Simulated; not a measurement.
# Cost against accuracy in the optics of CdCl2 (model structure)

Aim: to see which settings the spectrum of CdCl2 (model structure) depends on, and what each costs. The cell was made here by substitution or stacking, whether or not such a phase is known.

Calculated with an electronic-structure code; DFT, PBE, plane-wave PAW, default files, scalar-relativistic, independent-particle optical response without local fields.

### 1. The structure

The cell holds 3 atoms: 1 Cd and 2 Cl. Cell: a = 3.617 Å, b = 3.617 Å, c = 29.498 Å, α = 90.0°, β = 90.0°, γ = 60.0°. All Br replaced by Cl in a single layer of CdBr2. Vacuum lies along c. The height across the vacuum is the one that the program set for its solve, not the one typed.

### 2. Relaxation

The structure was built or cut out here, so it is relaxed before any spectrum is computed.

This step: DFT, PBE, plane-wave PAW, default files, scalar-relativistic, relaxation.

Contents of input.yaml:

```yaml
crystal:
  lattice:
    - [3.61671875, 0.0, 0.0]
    - [1.80835938, 3.13217031, 0.0]
    - [0.0, 0.0, 19.11166667]
  atoms:
    - { symbol: Cd, position: [0.66666667, 0.66666667, 0.5] }
    - { symbol: Cl, position: [0.0, 0.0, 0.57453876] }
    - { symbol: Cl, position: [0.33333333, 0.33333333, 0.42546124] }
  periodic: [true, true, false]
kpoints:
  mp_grid: { grid: [9, 9, 1] }
scf:
  occupations: { method: fermi_dirac, width: 0.05 }
hamiltonian:
  xc: pbe
  pseudopotentials: { kind: paw }
output:
  forces: true
  stress: true
relax:
  f_tol: 0.02
  max_steps: 50
  cell: {}
```

Run with:

```bash
dft run input.yaml --threads 4 --pin off --max-ram 8192MiB --backend cpu --events-out ev --progress --plain --runs-dir out
```

Numbers of over 12 decimals in the logs are rounded to 6 here.

The log of the run:

```text
[...]
F+E_penalty+E_count = -10416.76317032 eV   max|allowed force component| = 6.813e-4 eV/Å   (the final SCF, on the basis selected at the relaxed cell)
  cell:  # Å, volume = 389.4064 Å³
    - [3.904255, -3.116253920069198e-9, 0]
    - [1.952128, 3.381184, 0]
    - [0, 0, 29.498240]
  atoms:
    - { symbol: Cd, position: [0.666667, 0.666667, 0.323946] }
    - { symbol: Cl, position: [0, 1.9723226791702736e-19, 0.372653] }
    - { symbol: Cl, position: [0.333333, 0.333333, 0.275239] }
[key lines of the parts left out:]
SCF converged after 6 iterations
Free energy (F): -10416.763170 eV
Fermi energy:    -6.016104 eV
P = ½ c Tr σ = 0.0078 N/m
```

Wall time 8.3 s (4 threads of Intel Xeon Platinum 8375C at 2.90GHz (Ice Lake), shared host); peak memory 0.72 GiB.

With the open boundary the program solves in a cell lengthened to 29.5 Å along the normal; volumes below are of that cell.

Relaxation path:

| step | energy less that of the first step (eV) | largest force component (eV/Å) | volume (Å³) |
| --- | --- | --- | --- |
| 1 | 0.0000 | 1.2363 | 334.16 |
| 2 | -0.3268 | 0.1725 | 359.16 |
| 3 | -0.3767 | 0.0515 | 377.89 |
| 4 | -0.3840 | 0.0001 | 388.40 |
| 5* | -0.3859 | 0.0003 | 388.40 |
| 6 | -0.3859 | 0.0007 | 389.41 |
| 7* | -0.3859 | 0.0007 | 389.41 |

Relaxation steps marked * repeat the geometry before them on a plane-wave basis chosen anew for their cell, so energy and pressure can jump there.

The run keeps the 12 symmetry operations that it works with, so distortions that break them were not tested.

| cell as run | before | after | change |
| --- | --- | --- | --- |
| a (Å) | 3.617 | 3.904 | +8.0 % |
| b (Å) | 3.617 | 3.904 | +8.0 % |

The atoms that moved most (Å, along periodic axes as changes of fractional coordinates times the final cell, across vacuum about the mean position):

```
atom     dx     dy      dz  length
 Cl2  0.000  0.000   0.012   0.012
 Cl3  0.000  0.000  -0.012   0.012
```

Final coordinates:

```xyz
3
Lattice="3.9043 0.0000 0.0000 1.9521 3.3812 0.0000 0.0000 0.0000 29.4982" Properties=species:S:1:pos:R:3
Cd    3.9043    2.2541    9.5558
Cl    0.0000    0.0000   10.9926
Cl    1.9521    1.1271    8.1191
```

The relaxation ends with a largest force component of 6.8e-4 eV/Å.

### 3. Spectrum

With the density converged, the vertical transitions are summed over the zone.

This step: DFT, PBE, plane-wave PAW, default files, scalar-relativistic, independent-particle optical response without local fields.

Contents of input.yaml:

```yaml
crystal:
  lattice:
    - [3.9042552544, -3.1e-09, 0.0]
    - [1.9521276299, 3.3811842316, 0.0]
    - [0.0, 0.0, 17.87]
  atoms:
    - { symbol: Cd, position: [0.6666666667, 0.6666666667, 0.5] }
    - { symbol: Cl, position: [0.0, 0.0, 0.580401794] }
    - { symbol: Cl, position: [0.3333333333, 0.3333333333, 0.419598206] }
kpoints:
  mp_grid: { grid: [8, 8, 1] }
scf:
  occupations: { method: fixed }
hamiltonian:
  xc: pbe
  pseudopotentials: { kind: paw }
output:
  optics:
    e_range: [0, 20]
    de: 0.05
    sigma: 0.05
    nscf_kmesh: { grid: [15, 15, 1] }
    bands: { spectra_wanted_up_to: 20 }
```

The log of the run:

```text
[...]
Crystal: 3 atoms, lattice volume = 235.902 Å³
Basis set: ecut = 420 eV, 4655 PW (Γ)
Bands: 21, of which v1, the nominal top of the filled ones, is band 17 counted from 1 (16 counted from 0)
[...]
k-points: 10 of 64
[...]
SCF 1 converged in 9 iterations: F = -10416.763181 eV  dr2 = 7.17e-12
[...]
SCF converged after 9 iterations
Free energy (F): -10416.763181 eV
[...]
Fermi energy:    -4.319117 eV
[...]
(head of the table of spectra)
# eps_inf(xx yy zz) = 1.965703 1.965703 1.856592
# eps_inf_bands = all
# eps_inf_summed_bands(xx yy zz) = 1.935586 1.935586 1.826383
# eps_inf_completed(xx yy zz) = 1.965703 1.965703 1.856592
# k_sum = mesh_cells
# eps2_relative_error = 0.0003
# eps_inf_relative_error = 0.0041
# f_sum_n_eff(xx yy zz) = 17.230535 17.230535 17.194425 of n_electrons = 34.000000
# f_sum_n_eff_momentum_only(xx yy zz) = 19.323599 19.323599 19.166176
# n_bands = 78
# n_bands_set_by = photon_energy
# valid_up_to_ev = 25.856527
# evaluated_top_ev = 129.150000
# all_electron_strengths = true
# band_completion = completed
# lanczos_steps = 7
# wanted_up_to_ev = 20.000000
# change_inside_cells = 0.0007 (estimated)
```

Wall time 17 s (4 threads); peak memory 1.3 GiB.

Read-outs, printed or worked out from the files:

- static polarisability along x: 1.373 Å
- onset (0.5 % absorbance, or the direct gap if higher): 4.354 eV
- strongest absorbance peak: 7.201 eV
- peak absorbance: 27.55 %
- least direct gap on the mesh: 3.902 eV
- bands summed: 78
- spectra valid up to: 25.86 eV
- program's estimate of the k-sum error in Im epsilon: 0.03 %
- electrons in the f-sum: 17.23

The absorbance of the free sheet, E ∥ x or y has structure finer than the step of the table below, so its rows give means over 0.5 eV, whole bins alone (the curve runs from 0 to 20 eV). Peaks (eV: height): 6.10: 14.8, 7.20: 27.6, 9.80: 15.7, 11.05: 16.0, 13.10: 9.89, 15.55: 7.96.

Table of absorbance of the free sheet, E ∥ x or y by photon energy; means over each step:

```
photon energy (eV)  absorbance of the free sheet, E ∥ x or y (%)
               3.5                                             0
               4.0                                        0.0886
               4.5                                          2.20
               5.0                                          3.32
               5.5                                          3.25
               6.0                                          9.02
               6.5                                          8.56
               7.0                                          12.2
               7.5                                          9.56
               8.0                                          5.13
               8.5                                          5.10
               9.0                                          7.47
               9.5                                          10.3
              10.0                                          11.8
              10.5                                          10.6
              11.0                                          11.3
              11.5                                          8.16
              12.0                                          5.70
              12.5                                          6.55
              13.0                                          7.96
              13.5                                          5.65
              14.0                                          5.31
              14.5                                          5.98
              15.0                                          5.28
              15.5                                          6.51
              16.0                                          6.23
              16.5                                          4.58
              17.0                                          3.95
              17.5                                          3.59
              18.0                                          4.51
              18.5                                          4.09
              19.0                                          4.08
              19.5                                          3.33
```

### 4. Biaxial strain, x +4.0 %, y +4.0 %

Deforming the cell changes overlaps and with them gaps and oscillator strengths.

Changes to input.yaml since step 3:

```diff
@@ -2,4 +2,4 @@
   lattice:
-    - [3.9042552544, -3.1e-09, 0.0]
-    - [1.9521276299, 3.3811842316, 0.0]
+    - [4.0604254646, -3.2e-09, 0.0]
+    - [2.0302127351, 3.5164316009, 0.0]
     - [0.0, 0.0, 17.87]
```

The log of the run:

```text
[...]
Crystal: 3 atoms, lattice volume = 255.152 Å³
Basis set: ecut = 420 eV, 4967 PW (Γ)
Bands: 21, of which v1, the nominal top of the filled ones, is band 17 counted from 1 (16 counted from 0)
[...]
k-points: 10 of 64
[...]
SCF 1 converged in 9 iterations: F = -10416.686940 eV  dr2 = 4.92e-13
[...]
SCF converged after 9 iterations
Free energy (F): -10416.686940 eV
[...]
Fermi energy:    -4.704744 eV
[...]
(head of the table of spectra)
# eps_inf(xx yy zz) = 1.967294 1.967294 1.834735
# eps_inf_bands = all
# eps_inf_summed_bands(xx yy zz) = 1.939621 1.939621 1.806855
# eps_inf_completed(xx yy zz) = 1.967294 1.967294 1.834735
# k_sum = mesh_cells
# eps2_relative_error = 0.0013
# eps_inf_relative_error = 0.0041
# f_sum_n_eff(xx yy zz) = 17.243089 17.243089 17.185645 of n_electrons = 34.000000
# f_sum_n_eff_momentum_only(xx yy zz) = 19.369186 19.369186 19.175791
# n_bands = 82
# n_bands_set_by = photon_energy
# valid_up_to_ev = 26.084640
# evaluated_top_ev = 129.300000
# all_electron_strengths = true
# band_completion = completed
# lanczos_steps = 7
# wanted_up_to_ev = 20.000000
# change_inside_cells = 0.0006 (estimated)
```

It took 18 s on 4 threads; peak memory 1.4 GiB.

Numbers from this step:

* static polarisability along x: 1.376 Å
* onset (0.5 % absorbance, or the direct gap if higher): 3.901 eV
* strongest absorbance peak: 7.111 eV
* peak absorbance: 20.21 %
* least direct gap on the mesh: 3.584 eV
* bands summed: 82
* spectra valid up to: 26.08 eV
* program's estimate of the k-sum error in Im epsilon: 0.13 %
* electrons in the f-sum: 17.24

The atoms keep their fractional positions in the strained cell; they aren't relaxed.

The absorbance of the free sheet has structure finer than the step of the table below, so its rows give means over 1 eV, whole bins alone (the curve runs from 0 to 20 eV). Peaks (eV: height): base run 6.1: 14.8, 7.2: 27.6, 9.8: 15.7, 11.1: 16.0, 13.1: 9.89, 15.6: 7.96; biaxial strain, x +4.0 %, y +4.0 % 5.7: 13.2, 6.5: 12.3, 7.1: 20.0, 8.8: 8.73, 9.7: 11.8, 10.8: 14.0, 11.0: 14.3.

The runs together. Absorbance of the free sheet against photon energy; means over each step:

```
photon energy (eV)  base run (%)  biaxial strain, x +4.0 %, y +4.0 % (%)
                 3             0                                       0
                 4         0.368                                    1.86
                 5          3.17                                    4.25
                 6          7.74                                    8.20
                 7          11.2                                    7.89
                 8          5.30                                    4.83
                 9          7.72                                    8.31
                10          11.3                                    8.98
                11          10.6                                    9.24
                12          6.23                                    5.39
                13          7.51                                    6.14
                14          5.05                                    5.34
                15          5.67                                    5.87
                16          6.22                                    5.16
                17          3.89                                    4.28
                18          4.17                                    4.61
                19          3.94                                    3.12
```

The static polarisability hardly moves (1.373 to 1.376 Å), the least direct gap goes from 3.90 to 3.58 eV, the onset goes from 4.35 to 3.90 eV and the strongest peak goes from 7.20 to 7.11 eV, at about the same cost.

### 5. Outcome

| Quantity | Value |
| --- | --- |
| static polarisability along x | 1.37 Å |
| onset (0.5 % absorbance, or the direct gap if higher) | 4.35 eV |
| strongest absorbance peak | 7.20 eV |
| peak absorbance | 27.6 % |

What this shows: The static polarisability changes by under 1 % in “biaxial strain, x +4.0 %, y +4.0 %”. The absorbance passes 0.5 % only at 4.35 eV, 0.45 eV above the least direct gap: the lowest transitions are weak or forbidden for this polarisation, or few states take part. Excitons and phonon-assisted transitions are missing, and so are local fields; PBE gaps are as a rule too small, which pulls the onset down and the polarisability up. In the base run ε includes the program's bounded estimate of what the bands above those summed add. In the base run the cell is 17.9 Å high, and the in-plane polarisability is (ε − 1) times that height over 4π; a run in another cell uses its own height.

[Logs are printed without paths, hosts, clocks, repeated set-up lines and the standing remarks that a program may print on its own settings, such as how far it seeks lower states.]

[Hosts, paths, dates, database ids (printed as entryN), source tags and the programs' standing remarks are cut or masked in the printed files.]
